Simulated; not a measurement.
## VPt3: unfolded bands

How much of the parent's band structure survives the superstructure in VPt3? Spin–orbit coupling is left out of the bands unless a step names it.

Program: an electronic-structure code. Level of theory: DFT, LDA, plane-wave PAW, default files, scalar-relativistic. Results are calculated unless marked as measured.

## (1) Starting point

It takes space group Pm-3m (No. 221, cubic). The conventional cell has a = 3.870 Å, b = 3.870 Å, c = 3.870 Å, α = 90.00°, β = 90.00°, γ = 90.00°. Pt has 8 Pt at 2.74 Å and 4 V at 2.74 Å nearest. V has 12 Pt at 2.74 Å nearest. Farther neighbours are not listed.

## (2) Effective bands

The supercell folds the bands of 4 small cells together. Projecting each state on the small cell's wave vectors undoes that and gives the initial-state part of what angle-resolved photoemission maps, without matrix elements.

Input file input.yaml:

```yaml
crystal:
  lattice:
    - [3.87, 0.0, 0.0]
    - [0.0, 3.87, 0.0]
    - [0.0, 0.0, 3.87]
  atoms:
    - { symbol: Pt, position: [0.5, 0.5, 0.0] }
    - { symbol: Pt, position: [0.5, 0.0, 0.5] }
    - { symbol: Pt, position: [0.0, 0.5, 0.5] }
    - { symbol: V, position: [0.0, 0.0, 0.0], spin: 2.0 }
magnetization:
  spin_polarized: true
kpoints:
  mp_grid: { grid: [10, 10, 10] }
  band_path:
    path:
      - [[0.0, 0.0, 0.0], [0.0, 0.5, 0.0], [0.5, 0.5, 0.0], [0.0, 0.0, 0.0], [0.5, 0.5, 0.5], [0.0, 0.5, 0.0]]
      - [[0.5, 0.5, 0.5], [0.5, 0.5, 0.0]]
    npoints: 8
scf:
  occupations: { method: fermi_dirac, width: 0.05 }
  n_extra_bands: 10
hamiltonian:
  xc: lda
  pseudopotentials: { kind: paw }
output:
  forces: true
  stress: true
  dos:
    projected: true
    de: 0.05
    e_range: [-30, 12]
    nscf_kmesh: { grid: [12, 12, 12] }
  fatbands: true
  eigenstates:
    kpoints:
      - [0.0, 0.0, 0.0]
      - [0.0, 0.08333333, 0.0]
      - [0.0, 0.16666667, 0.0]
      - [0.0, 0.25, 0.0]
      - [0.0, 0.33333333, 0.0]
      - [0.0, 0.41666667, 0.0]
      # [... 44 more points ...]
      - [0.16666667, 0.0, 0.0]
      - [0.08333333, 0.0, 0.0]
    e_range: [-9.0, 4.0]
    unfold: { supercell_matrix: [[-1, 1, 1], [1, -1, 1], [1, 1, -1]] }
```

Command:

```bash
$ dft run input.yaml --threads 4 --pin off --max-ram 8192MiB --backend cpu --events-out ev --progress --plain --runs-dir out
```

Numbers of over 12 decimals in the logs are rounded to 6 here.

Log:

```text
scf.n_extra_bands = 10 over 34 filled bands (N_el = 67.0): the run solves 44 bands
Engine: dft, x86_64-unknown-linux-gnu
Pseudopotentials: kind: paw
Pseudopotential: Pt, paw, valence charge 18, recommended cutoff 420 eV (normal), Pt.paw
Pseudopotential: V, paw, valence charge 13, recommended cutoff 420 eV (normal), V.paw
Functional definition: SPW92
  exchange = slater_x
  correlation = pw_c
Crystal: 4 atoms, lattice volume = 57.961 Å³
Basis set: ecut = 420 eV, 1141 PW (Γ)
Bands: 44, of which v1, the nominal top of the filled ones, is band 34 counted from 1 (33 counted from 0)
Symmetry: 48 space group operations
Space group: Pm-3m (ITA 221), of the structure as read, at distance tolerance 3.9e-5 Å
Magnetic group: BNS 221.92 (UNI 1594), of the structure as read, at distance tolerance 3.9e-5 Å
k-points: 56 of 1000
Non-local potential: Pt, projectors of the file, l = 0: 3, l = 1: 2, l = 2: 2, l = 3: 1
Non-local potential: V, projectors of the file, l = 0: 3, l = 1: 2, l = 2: 3, l = 3: 1
PAW form: soft (Blöchl's): semilocal exchange-correlation on the pseudo side does not see the compensation charge
PAW frozen core: Pt, regenerated for the run's functional, and the local potential with it (the file was generated under x = pbe(κ = 0.804, μ = 0.219515), c = pbe(β = 0.066725))
PAW frozen core: V, regenerated for the run's functional, and the local potential with it (the file was generated under x = pbe(κ = 0.804, μ = 0.219515), c = pbe(β = 0.066725))
PAW one-centre angular grid: Pt, 590 points (default); XC on 64 Gauss nodes
PAW one-centre angular grid: V, 590 points (default); XC on 64 Gauss nodes
Initial density: superposition of atomic densities (chi_scale 0.1, normalization cell, long waves kept (reshape's long-wave potential 0.00 eV rms))
Starting moments: Σ|m| = 2 μB on 1 of 4 sites
Initial wavefunctions: pseudopotential atomic-orbital guess
Functional: x = slater, c = lda
SCF iter   1: F=—  HF=-39600.263096 eV  |F-HF|=—  |Δ(HF+E_count)|=         —  Δρ=8.34e-2 (↑8.05e-2 ↓8.34e-2)  dr2=2.33e1  dr2_m=3.25e-2  M=1.718 μB ∫|m|=1.895 μB  β_m=0.30  ethr=3.10e-3  ⟨swp⟩=5.8  Hψ=16314  notcnv=0  defer=24
Mixer restart at iter 1: flushing history
preconditioner: auto → Kerker (q_TF=auto, 2.795 Å⁻¹)  [metal: Δε(μ)=0.017 eV  Ē_g=8.552 eV  σ=0.050 eV  W_gap=0.09  n_scr=18 (ndim 8)  ℏωp=28.9 eV  f_vac=0.000  D(μ)=3.48/eV (n_scr^D=32)]
spin=Collinear: Kerker preconditioning applied to the charge; magnetization (m = ρ↑ − ρ↓) channel mixes plain (no charge-response kernel on spin).
SCF iter   2: F=—  HF=-39598.605507 eV  |F-HF|=—  |Δ(HF+E_count)|=    1.66e0  Δρ=4.89e-2 (↑4.66e-2 ↓4.89e-2)  dr2=8.18e0  dr2_m=4.31e-2  M=1.568 μB ∫|m|=1.802 μB  β_m=0.49  ethr=3.10e-3  ⟨swp⟩=2.0  Hψ=8350  notcnv=0  defer=264
SCF iter   3: F=—  HF=-39597.133241 eV  |F-HF|=—  |Δ(HF+E_count)|=    1.47e0  Δρ=1.60e-2 (↑1.60e-2 ↓1.10e-2)  dr2=1.90e-1  dr2_m=4.43e-2  M=1.286 μB ∫|m|=1.614 μB  β_m=0.74  ethr=3.10e-3  ⟨swp⟩=2.6  Hψ=8166  notcnv=0  defer=262
SCF iter   4: F=—  HF=-39597.176287 eV  |F-HF|=—  |Δ(HF+E_count)|=   4.30e-2  Δρ=8.00e-3 (↑8.00e-3 ↓3.51e-3)  dr2=7.22e-2  dr2_m=3.32e-3  M=1.209 μB ∫|m|=1.527 μB  β_m=0.72  ethr=2.84e-4  ⟨swp⟩=2.8  Hψ=9613  notcnv=0  defer=262
SCF iter   5: F=—  HF=-39597.183351 eV  |F-HF|=—  |Δ(HF+E_count)|=   7.06e-3  Δρ=2.24e-3 (↑1.59e-3 ↓2.24e-3)  dr2=4.20e-3  dr2_m=1.08e-3  M=1.232 μB ∫|m|=1.567 μB  β_m=0.83  ethr=1.08e-4  ⟨swp⟩=2.1  Hψ=8191  notcnv=0  defer=262
SCF iter   6: F=—  HF=-39597.182253 eV  |F-HF|=—  |Δ(HF+E_count)|=   1.10e-3  Δρ=5.20e-4 (↑4.71e-4 ↓5.20e-4)  dr2=5.99e-4  dr2_m=2.57e-5  M=1.235 μB ∫|m|=1.584 μB  β_m=0.92  ethr=6.27e-6  ⟨swp⟩=2.2  Hψ=8049  notcnv=0  defer=258
SCF iter   7: F=—  HF=-39597.182076 eV  |F-HF|=—  |Δ(HF+E_count)|=   1.77e-4  Δρ=4.86e-4 (↑4.86e-4 ↓1.34e-4)  dr2=3.04e-4  dr2_m=2.46e-5  M=1.237 μB ∫|m|=1.593 μB  β_m=0.96  ethr=8.94e-7  ⟨swp⟩=2.0  Hψ=6981  notcnv=0  defer=258
SCF iter   8: F=—  HF=-39597.182046 eV  |F-HF|=—  |Δ(HF+E_count)|=   2.99e-5  Δρ=1.67e-4 (↑1.67e-4 ↓4.34e-5)  dr2=2.35e-5  dr2_m=2.95e-6  M=1.233 μB ∫|m|=1.589 μB  β_m=0.98  ethr=4.53e-7  ⟨swp⟩=2.3  Hψ=6865  notcnv=0  defer=258
SCF iter   9: F=—  HF=-39597.182050 eV  |F-HF|=—  |Δ(HF+E_count)|=   3.98e-6  Δρ=7.09e-5 (↑7.09e-5 ↓1.73e-5)  dr2=4.32e-6  dr2_m=6.10e-7  M=1.233 μB ∫|m|=1.590 μB  β_m=0.99  ethr=3.51e-8  ⟨swp⟩=1.7  Hψ=5087  notcnv=0  defer=258
SCF iter  10: F=—  HF=-39597.182050 eV  |F-HF|=—  |Δ(HF+E_count)|=   1.95e-7  Δρ=3.96e-6 (↑2.90e-6 ↓3.96e-6)  dr2=4.44e-8  dr2_m=6.94e-10  M=1.234 μB ∫|m|=1.590 μB  β_m=0.99  ethr=6.45e-9  ⟨swp⟩=1.8  Hψ=5119  notcnv=0  defer=258
SCF iter  11: F=—  HF=-39597.182050 eV  |F-HF|=—  |Δ(HF+E_count)|=   1.15e-8  Δρ=7.72e-6 (↑7.72e-6 ↓3.82e-6)  dr2=1.23e-7  dr2_m=2.89e-9  M=1.234 μB ∫|m|=1.590 μB  β_m=1.00  ethr=6.62e-11  ⟨swp⟩=2.1  Hψ=6209  notcnv=0  defer=258
SCF iter  12: F=-39597.182050 eV  HF=-39597.182050 eV  |F-HF|=1.43e-9  |Δ(HF+E_count)|=   7.09e-9  Δρ=9.17e-7 (↑9.17e-7 ↓3.73e-7)  dr2=1.54e-9  dr2_m=4.75e-11  M=1.234 μB ∫|m|=1.590 μB  ethr=6.62e-11  ⟨swp⟩=7.3  Hψ=14432  notcnv=0
SCF 1 converged in 12 iterations: F = -39597.182050 eV  dr2 = 1.54e-9
  greatest PAW one-centre occupation: 1.000 electrons in one spin orbital (limit 2), on the V atom at site 3 (counted from 0), in its partial waves of l = 0
NSCF: frozen V_eff on 50 k-points
NSCF: frozen V_eff on 84 k-points
[...]
SCF converged after 12 iterations
Magnetization: 1.2337 μB (34.1168 up, 32.8832 down)
Absolute magnetization: 1.5912 μB (∫|ρ↑−ρ↓|, with the PAW one-centre terms)
Spin contamination: 0.1115 ħ² per cell (⟨S²⟩ above its minimum at these occupations)
Per-site moments (μB) at R_I (Å): [(-0.052286, 1.128808), (-0.052286, 1.128808), (-0.052286, 1.128808), (1.283325, 1.128808)]
Free energy (F): -39597.182050 eV
Harris-Foulkes:  -39597.182050 eV  (|F-HF|=1.43e-9)
Internal energy: -39597.146368 eV  (E = F + TS)
E sigma→0 (E₀):  -39597.164209 eV
Entropy (-TS):   -0.035682 eV (-8.920 meV/atom)
Fermi energy:    22.334912 eV
--- Per-component energies (eV) ---
  E_band       = -551.311822
  E_kinetic    = 2252.423466
  E_local      = -5318.780439  (includes V_loc(G=0)·N_el)
  E_nonlocal   = 576.889533
  E_hartree    = 2048.420364
  E_xc         = -912.929179
  E_vxc        = -1076.245647  (∫ρ·V_xc dr)
  E_paw        = -28593.725706  (= ΣΔE_a)
  E_vpaw       = -1082.439726  (= ΣTr[D̂ρ^β])
  E_aug_tail   = 0.000707  (compensation charges beyond the density's cutoff)
  E_ewald      = -9651.182873
  E_core_change = 1.737758  (= ΣΔE_core)
  E_smearing   = -0.035682  (= −TS)
  E_closure    = -0.000000  (closes the sum)
  Σ components = -39597.182050   (vs F -39597.182050, Δ=0.00e0)
--- Forces (eV/Å), atoms counted from 1 ---
  atom   1  Pt     0.00000000    -0.00000000    -0.00000000
  atom   2  Pt     0.00000000    -0.00000000    -0.00000000
  atom   3  Pt     0.00000000    -0.00000000     0.00000000
  atom   4  V      0.00000000     0.00000000     0.00000000
  max |Σ_I F_I| component: 2.04e-28 eV/Å
--- Stress (GPa, compression-positive) ---
       -5.894214      -0.000000       0.000000
       -0.000000      -5.894214       0.000000
        0.000000      -0.000000      -5.894214
  P = ⅓ Tr σ = -5.8942 GPa (-58.942 kbar)
--- Band table (eV; the first three rows and the last of 112) ---
  k-point 0 ↑: bands = [... 30 lower, 22.6452, 22.6452, 23.1344, 23.1344, 23.6978, 23.6978, 23.6978, 24.0096, ... 6 higher]
  k-point 1 ↑: bands = [... 30 lower, 21.9890, 22.6456, 22.9572, 23.0738, 23.2688, 23.2688, 23.4560, 23.6969, ... 6 higher]
  k-point 2 ↑: bands = [... 30 lower, 21.6105, 21.9095, 22.6466, 22.8222, 22.8222, 22.8722, 22.9247, 23.6950, ... 6 higher]
  k-point 55 ↓: bands = [... 30 lower, 21.8504, 21.8504, 22.1284, 22.1284, 22.1284, 23.7825, 23.7825, 23.7825, ... 6 higher]
```

Elapsed: 11 s, on 4 threads of Intel Xeon Platinum 8559C (Emerald Rapids), shared host; peak memory 0.61 GiB.

In the SCF lines HF is the Harris–Foulkes energy and dr2 the Hartree energy of the density residual, in eV; the loop may stop once dr2 is under the threshold and the program's other checks hold. Hψ counts applications of the Hamiltonian.

Numbers from this step:

```
free energy                                    : -39597.1820 eV
energy at zero smearing                        : -39597.1642 eV
smearing term TS                               : 0.03568 eV
Fermi energy                                   : 22.33 eV
magnetization                                  : 1.234 μB
absolute magnetization                         : 1.591 μB
site moments                                   : -0.05229, -0.05229, -0.05229, 1.283 μB
symmetry operations                            : 48
pressure                                       : -5.894 GPa
zero of energy                                 : Fermi level
share of occupied states in no projected shell : 0.0183 of the occupied states in the window
DOS at the Fermi level                         : 4.809 states/eV/cell
```

A(k,E), total, spin up over k along the path and E. Zero: Fermi level.

Values in eV⁻¹, 12 rows by 16 columns, each cell a mean:
```
0.07 0.04 0.07 0.54 0.08 0.06 0.32 0.04 0.07 0.06 0.04 0.09 0.30 0.05 0.14 0.53
0.34 0.14 0.52 1.67 0.61 0.18 0.35 0.17 0.31 0.29 0.17 0.67 0.74 0.42 0.43 1.05
0.16 0.54 1.44 1.17 0.70 0.79 0.52 0.71 0.18 0.23 0.83 1.10 0.55 0.67 0.83 1.08
0.33 0.78 0.88 0.30 0.68 0.30 0.27 0.33 0.30 0.27 0.29 0.64 0.36 0.29 0.28 0.48
1.32 0.50 0.48 0.14 0.55 0.47 0.49 0.56 1.38 1.39 0.78 0.38 0.51 0.32 0.43 0.26
0.42 1.31 0.62 0.04 0.44 0.74 1.03 1.56 0.42 0.46 1.20 0.70 0.64 0.58 0.42 0.07
2.13 0.88 0.19 0.13 0.14 0.59 0.61 0.81 2.11 2.04 1.04 1.01 0.85 0.39 0.45 0.15
0.17 0.60 0.14 0.03 0.13 0.65 0.96 0.66 0.17 0.20 0.63 0.56 0.73 1.09 0.52 0.04
0.05 0.24 0.21 0.07 0.53 1.03 0.77 0.28 0.05 0.06 0.12 0.07 0.20 1.05 0.95 0.10
0.21 0.35 1.26 1.10 1.14 0.41 0.47 0.18 0.22 0.22 0.22 0.16 0.46 0.37 0.70 1.20
0.08 0.15 0.36 0.73 0.23 0.07 0.19 0.23 0.07 0.07 0.28 0.81 0.48 0.05 0.09 0.61
0.01 0.40 0.08 0.06 0.03 0.03 0.03 0.41 0.01 0.01 0.45 0.09 0.04 0.02 0.02 0.06
```
Columns: k along the path (Å⁻¹) from 0 to 7.29 (not evenly spaced); rows upwards: E (eV) from -8.71 to 2.33.

A(k,E), total, spin dn over k along the path and E. Zero: Fermi level.

Values in eV⁻¹, 12 rows by 16 columns, each cell a mean:
```
0.41 0.15 0.32 1.43 0.49 0.13 0.35 0.12 0.35 0.31 0.11 0.53 0.57 0.36 0.39 1.17
0.21 0.55 1.15 0.69 0.58 0.81 0.71 0.77 0.24 0.27 0.71 0.72 0.53 0.56 0.51 0.45
0.06 0.42 0.62 1.02 0.33 0.14 0.25 0.12 0.09 0.10 0.30 0.56 0.39 0.36 0.62 0.89
0.35 0.44 0.65 0.33 0.65 0.23 0.08 0.28 0.28 0.26 0.23 0.65 0.42 0.23 0.13 0.46
1.19 0.48 0.56 0.16 0.55 0.49 0.59 0.63 1.26 1.28 0.74 0.41 0.46 0.27 0.42 0.27
0.51 1.22 0.67 0.05 0.42 0.80 0.97 1.50 0.56 0.61 1.45 0.79 0.61 0.60 0.41 0.08
1.94 0.95 0.21 0.15 0.15 0.52 0.59 0.73 1.88 1.79 0.72 0.86 0.83 0.39 0.47 0.17
0.13 0.51 0.13 0.03 0.14 0.69 0.93 0.60 0.13 0.16 0.61 0.57 0.72 1.13 0.55 0.04
0.05 0.24 0.21 0.08 0.57 1.00 0.76 0.32 0.06 0.06 0.13 0.07 0.20 0.97 0.93 0.12
0.27 0.42 1.31 1.23 1.10 0.38 0.47 0.20 0.28 0.28 0.26 0.19 0.48 0.35 0.66 1.28
0.08 0.12 0.26 0.58 0.21 0.07 0.18 0.25 0.07 0.07 0.30 0.78 0.44 0.05 0.09 0.49
0.01 0.41 0.08 0.06 0.03 0.03 0.03 0.38 0.01 0.01 0.45 0.08 0.04 0.02 0.02 0.05
```
Columns: k along the path (Å⁻¹) from 0 to 7.29 (not evenly spaced); rows upwards: E (eV) from -8.71 to 2.33.

Electronic bands along the path, in eV, zero at the Fermi level; # counts the bands kept:

```
    point  up #14  up #15  up #18  up #19  down #14  down #15  down #16  down #17
        Γ    0.30    0.30    0.79    1.36      0.27      0.27      0.27      1.68
  halfway   -1.43   -1.14    0.23    0.31     -1.43     -1.09     -0.97      0.27
        X   -2.49   -2.37   -0.68   -0.28     -2.51     -2.38     -1.17      0.14
  halfway   -2.33   -2.10   -0.23   -0.17     -2.34     -2.02     -1.69     -1.12
        M   -2.96   -2.60   -0.41   -0.33     -2.99     -2.13     -2.06     -2.02
  halfway   -2.30   -1.44   -0.01    0.11     -2.09     -1.44     -0.89     -0.65
        Γ    0.30    0.30    0.79    1.36      0.27      0.27      0.27      1.68
  halfway   -2.14   -2.14   -0.31   -0.05     -2.15     -2.15     -1.13     -0.07
        R   -0.65   -0.65   -0.19   -0.19     -0.49     -0.49     -0.49     -0.21
  halfway   -2.74   -2.72    0.11    0.18     -2.54     -2.53     -1.50     -0.50
        X   -2.49   -2.37   -0.68   -0.28     -2.51     -2.38     -1.17      0.14
jump to R   -0.65   -0.65   -0.19   -0.19     -0.49     -0.49     -0.49     -0.21
  halfway   -2.60   -2.60    0.20    0.20     -2.49     -2.46     -1.53     -0.95
        M   -2.96   -2.60   -0.41   -0.33     -2.99     -2.13     -2.06     -2.02
```

Of the projections kept (Pt s, Pt d, V s, V d, not projected), the largest for each band there; the rest of the weight can lie on other orbitals:

```csv
point,up #14,up #15,up #18,up #19,down #14,down #15,down #16,down #17
Γ,Pt d 1.00,Pt d 1.00,V d 0.70,V d 0.75,Pt d 1.00,Pt d 1.00,Pt d 1.00,V d 0.76
X,Pt d 0.99,Pt d 0.94,V d 0.85,V d 0.88,Pt d 0.99,Pt d 0.94,Pt d 1.00,V d 0.87
M,Pt d 1.00,V d 0.69,V d 1.00,V d 0.84,Pt d 1.00,Pt d 1.00,Pt d 1.00,V d 0.60
Γ,Pt d 1.00,Pt d 1.00,V d 0.70,V d 0.75,Pt d 1.00,Pt d 1.00,Pt d 1.00,V d 0.76
R,not projected 1.00,not projected 1.00,Pt d 1.00,Pt d 1.00,not projected 1.00,not projected 1.00,not projected 1.00,Pt d 1.00
X,Pt d 0.99,Pt d 0.94,V d 0.85,V d 0.88,Pt d 0.99,Pt d 0.94,Pt d 1.00,V d 0.87
```

Peaks of A(k,E) at the labelled points: for each region the eleven nearest the zero at most, each over 6 % of that point's highest, and the highest may be left out; weight and spread sum the levels within three half widths or 0.3 eV, so near peaks share levels. Peaks of the spectral function, the first 40 of 59 rows:

```csv
point,weight on,E (eV),A (1/eV),weight near the peak,rms spread of levels (eV)
Γ,total,-6.71,1.028,0.554,0.09
Γ,total,-3.47,9.645,5.129,0.055
Γ,total,-1.51,6.743,3.223,0.023
Γ,total,0.79,0.62,0.243,0
Γ,total,1.37,0.723,0.601,0.16
Γ,total,1.67,0.943,0.601,0.16
Γ,total,2.21,0.719,0.302,0.075
X,total,-7.45,1.71,0.65,0.012
X,total,-6.73,5.136,3.149,0.105
X,total,-3.45,0.583,0.29,0.054
X,total,-1.49,0.621,0.259,0.023
X,total,-0.23,1.836,0.667,0.009
X,total,0.29,4.519,2,0.016
X,total,0.79,1.914,0.586,0
X,total,1.39,3.08,3.466,0.166
X,total,1.69,5.328,3.466,0.166
X,total,2.19,2.495,1.899,0.214
U,total,-6.47,2.482,2.105,0.182
U,total,-6.13,2.84,2.138,0.191
U,total,-5.51,3.433,1.641,0.053
U,total,-4.31,0.804,0.33,0.028
U,total,-2.61,3.085,2.025,0.163
U,total,-1.45,2.183,0.969,0.057
U,total,-0.65,1.656,0.755,0.094
U,total,0.11,1.033,0.473,0.103
U,total,0.69,1.583,1.172,0.214
U,total,1.01,1.323,1.079,0.171
U,total,1.47,1.261,0.927,0.22
K,total,-6.47,2.482,2.105,0.182
K,total,-6.13,2.84,2.138,0.191
K,total,-5.51,3.433,1.641,0.053
K,total,-4.31,0.804,0.33,0.028
K,total,-2.61,3.085,2.025,0.163
K,total,-1.45,2.183,0.969,0.057
K,total,-0.65,1.656,0.755,0.094
K,total,0.11,1.033,0.473,0.103
K,total,0.69,1.583,1.172,0.214
K,total,1.01,1.323,1.079,0.171
K,total,1.47,1.261,0.927,0.22
L,total,-7.41,3.29,2,0.164
```

The DOS has structure finer than the step of the table below, so its rows give means over 0.5 eV, whole bins alone (the curve runs from -11.7 to 8.28 eV). Peaks (eV: height): total -6.33: 7.13, -3.33: 8.99, -2.33: 7.92, 0.78: 8.43; Pt 5d -6.22: 5.75, -4.42: 6.07, -3.33: 7.50, -2.33: 6.71; V 3d -1.73: 0.967, -0.23: 3.43, 0.78: 5.68; Pt 6s -7.42: 0.826, -6.42: 1.10, 1.68: 0.514, 5.88: 0.605; V 4s -6.53: 0.430, -1.73: 0.273, 3.38: 0.151, 7.38: 0.135.

* holds the states left over by the projection beside any projected weight of its own, shared among the starred shells. DOS against E, zero at the Fermi level; means over each step; values in states/eV/cell:

| E (eV) | total | Pt 5d | V 3d | Pt 6s | V 4s | Pt 6p* | V 4p* |
| --- | --- | --- | --- | --- | --- | --- | --- |
| -11.0 | 0 | 0 | 0 | 0 | 0 | 0 | 0 |
| -10.5 | 6.8e-4 | 1.1e-5 | 0 | 5.2e-4 | 1.4e-4 | 1.3e-6 | 4.9e-7 |
| -10.0 | 0.105 | 0.00224 | 1.9e-5 | 0.0815 | 0.0206 | 4.5e-4 | 1.9e-4 |
| -9.5 | 0.238 | 0.00744 | 2.2e-4 | 0.185 | 0.0434 | 0.00182 | 8.4e-4 |
| -9.0 | 0.354 | 0.0192 | 9.5e-4 | 0.272 | 0.0570 | 0.00369 | 0.00186 |
| -8.5 | 0.508 | 0.0507 | 0.00301 | 0.379 | 0.0657 | 0.00608 | 0.00341 |
| -8.0 | 0.827 | 0.153 | 0.00973 | 0.583 | 0.0659 | 0.00980 | 0.00653 |
| -7.5 | 1.44 | 0.602 | 0.0572 | 0.713 | 0.0470 | 0.0111 | 0.00776 |
| -7.0 | 1.80 | 1.19 | 0.0973 | 0.442 | 0.0641 | 0.00960 | 0.00479 |
| -6.5 | 5.81 | 4.14 | 0.362 | 0.925 | 0.332 | 0.0378 | 0.0150 |
| -6.0 | 6.05 | 5.18 | 0.317 | 0.371 | 0.129 | 0.0359 | 0.0166 |
| -5.5 | 4.36 | 3.86 | 0.227 | 0.150 | 0.0646 | 0.0462 | 0.0178 |
| -5.0 | 4.29 | 3.81 | 0.221 | 0.136 | 0.0329 | 0.0612 | 0.0240 |
| -4.5 | 5.69 | 5.01 | 0.321 | 0.194 | 0.0489 | 0.0762 | 0.0301 |
| -4.0 | 5.20 | 4.43 | 0.270 | 0.297 | 0.0504 | 0.107 | 0.0398 |
| -3.5 | 5.60 | 4.63 | 0.543 | 0.265 | 0.0335 | 0.0894 | 0.0325 |
| -3.0 | 5.94 | 4.82 | 0.733 | 0.246 | 0.0307 | 0.0792 | 0.0261 |
| -2.5 | 6.16 | 5.12 | 0.661 | 0.175 | 0.0364 | 0.125 | 0.0408 |
| -2.0 | 4.33 | 3.36 | 0.544 | 0.142 | 0.108 | 0.129 | 0.0415 |
| -1.5 | 3.98 | 2.64 | 0.720 | 0.156 | 0.249 | 0.164 | 0.0516 |
| -1.0 | 2.05 | 1.38 | 0.356 | 0.0789 | 0.102 | 0.0985 | 0.0318 |
| -0.5 | 2.93 | 1.93 | 0.874 | 0.0388 | 0.0248 | 0.0449 | 0.0145 |
| 0.0 | 4.42 | 1.83 | 2.42 | 0.0718 | 0.0312 | 0.0529 | 0.0174 |
| 0.5 | 5.21 | 1.52 | 3.37 | 0.146 | 0.0198 | 0.113 | 0.0373 |
| 1.0 | 5.50 | 1.42 | 3.59 | 0.272 | 0.0477 | 0.129 | 0.0429 |
| 1.5 | 3.55 | 1.07 | 1.77 | 0.476 | 0.0430 | 0.139 | 0.0470 |
| 2.0 | 1.59 | 0.356 | 0.745 | 0.277 | 0.0288 | 0.139 | 0.0466 |
| 2.5 | 0.861 | 0.133 | 0.290 | 0.179 | 0.0469 | 0.159 | 0.0529 |
| 3.0 | 1.12 | 0.144 | 0.315 | 0.245 | 0.100 | 0.233 | 0.0775 |
| 3.5 | 1.37 | 0.158 | 0.334 | 0.335 | 0.144 | 0.301 | 0.100 |
| 4.0 | 1.14 | 0.114 | 0.179 | 0.294 | 0.119 | 0.326 | 0.109 |
| 4.5 | 0.974 | 0.0815 | 0.107 | 0.267 | 0.101 | 0.313 | 0.104 |
| 5.0 | 0.896 | 0.0615 | 0.0692 | 0.252 | 0.0922 | 0.316 | 0.105 |
| 5.5 | 0.899 | 0.0564 | 0.0526 | 0.310 | 0.0865 | 0.295 | 0.0982 |
| 6.0 | 1.25 | 0.0784 | 0.0723 | 0.541 | 0.102 | 0.339 | 0.113 |
| 6.5 | 1.09 | 0.0553 | 0.0477 | 0.374 | 0.100 | 0.385 | 0.128 |
| 7.0 | 1.26 | 0.0498 | 0.0405 | 0.327 | 0.122 | 0.540 | 0.180 |
| 7.5 | 1.34 | 0.0439 | 0.0311 | 0.350 | 0.123 | 0.593 | 0.198 |
| 8.0 | 1.11 | 0.0307 | 0.0232 | 0.260 | 0.0947 | 0.528 | 0.176 |

(Continued in part 2 of 2.)

[Logs are printed without paths, hosts, clocks, repeated set-up lines and the standing remarks that a program may print on its own settings, such as how far it seeks lower states.]

[Hosts, paths, dates, database ids (printed as entryN), source tags and the programs' standing remarks are cut or masked in the printed files.]

[Maps of the electrostatic potential energy from the program leave out the sawtooth potential of an applied field or a dipole correction, so their vacuum need not be flat; work functions include it.]
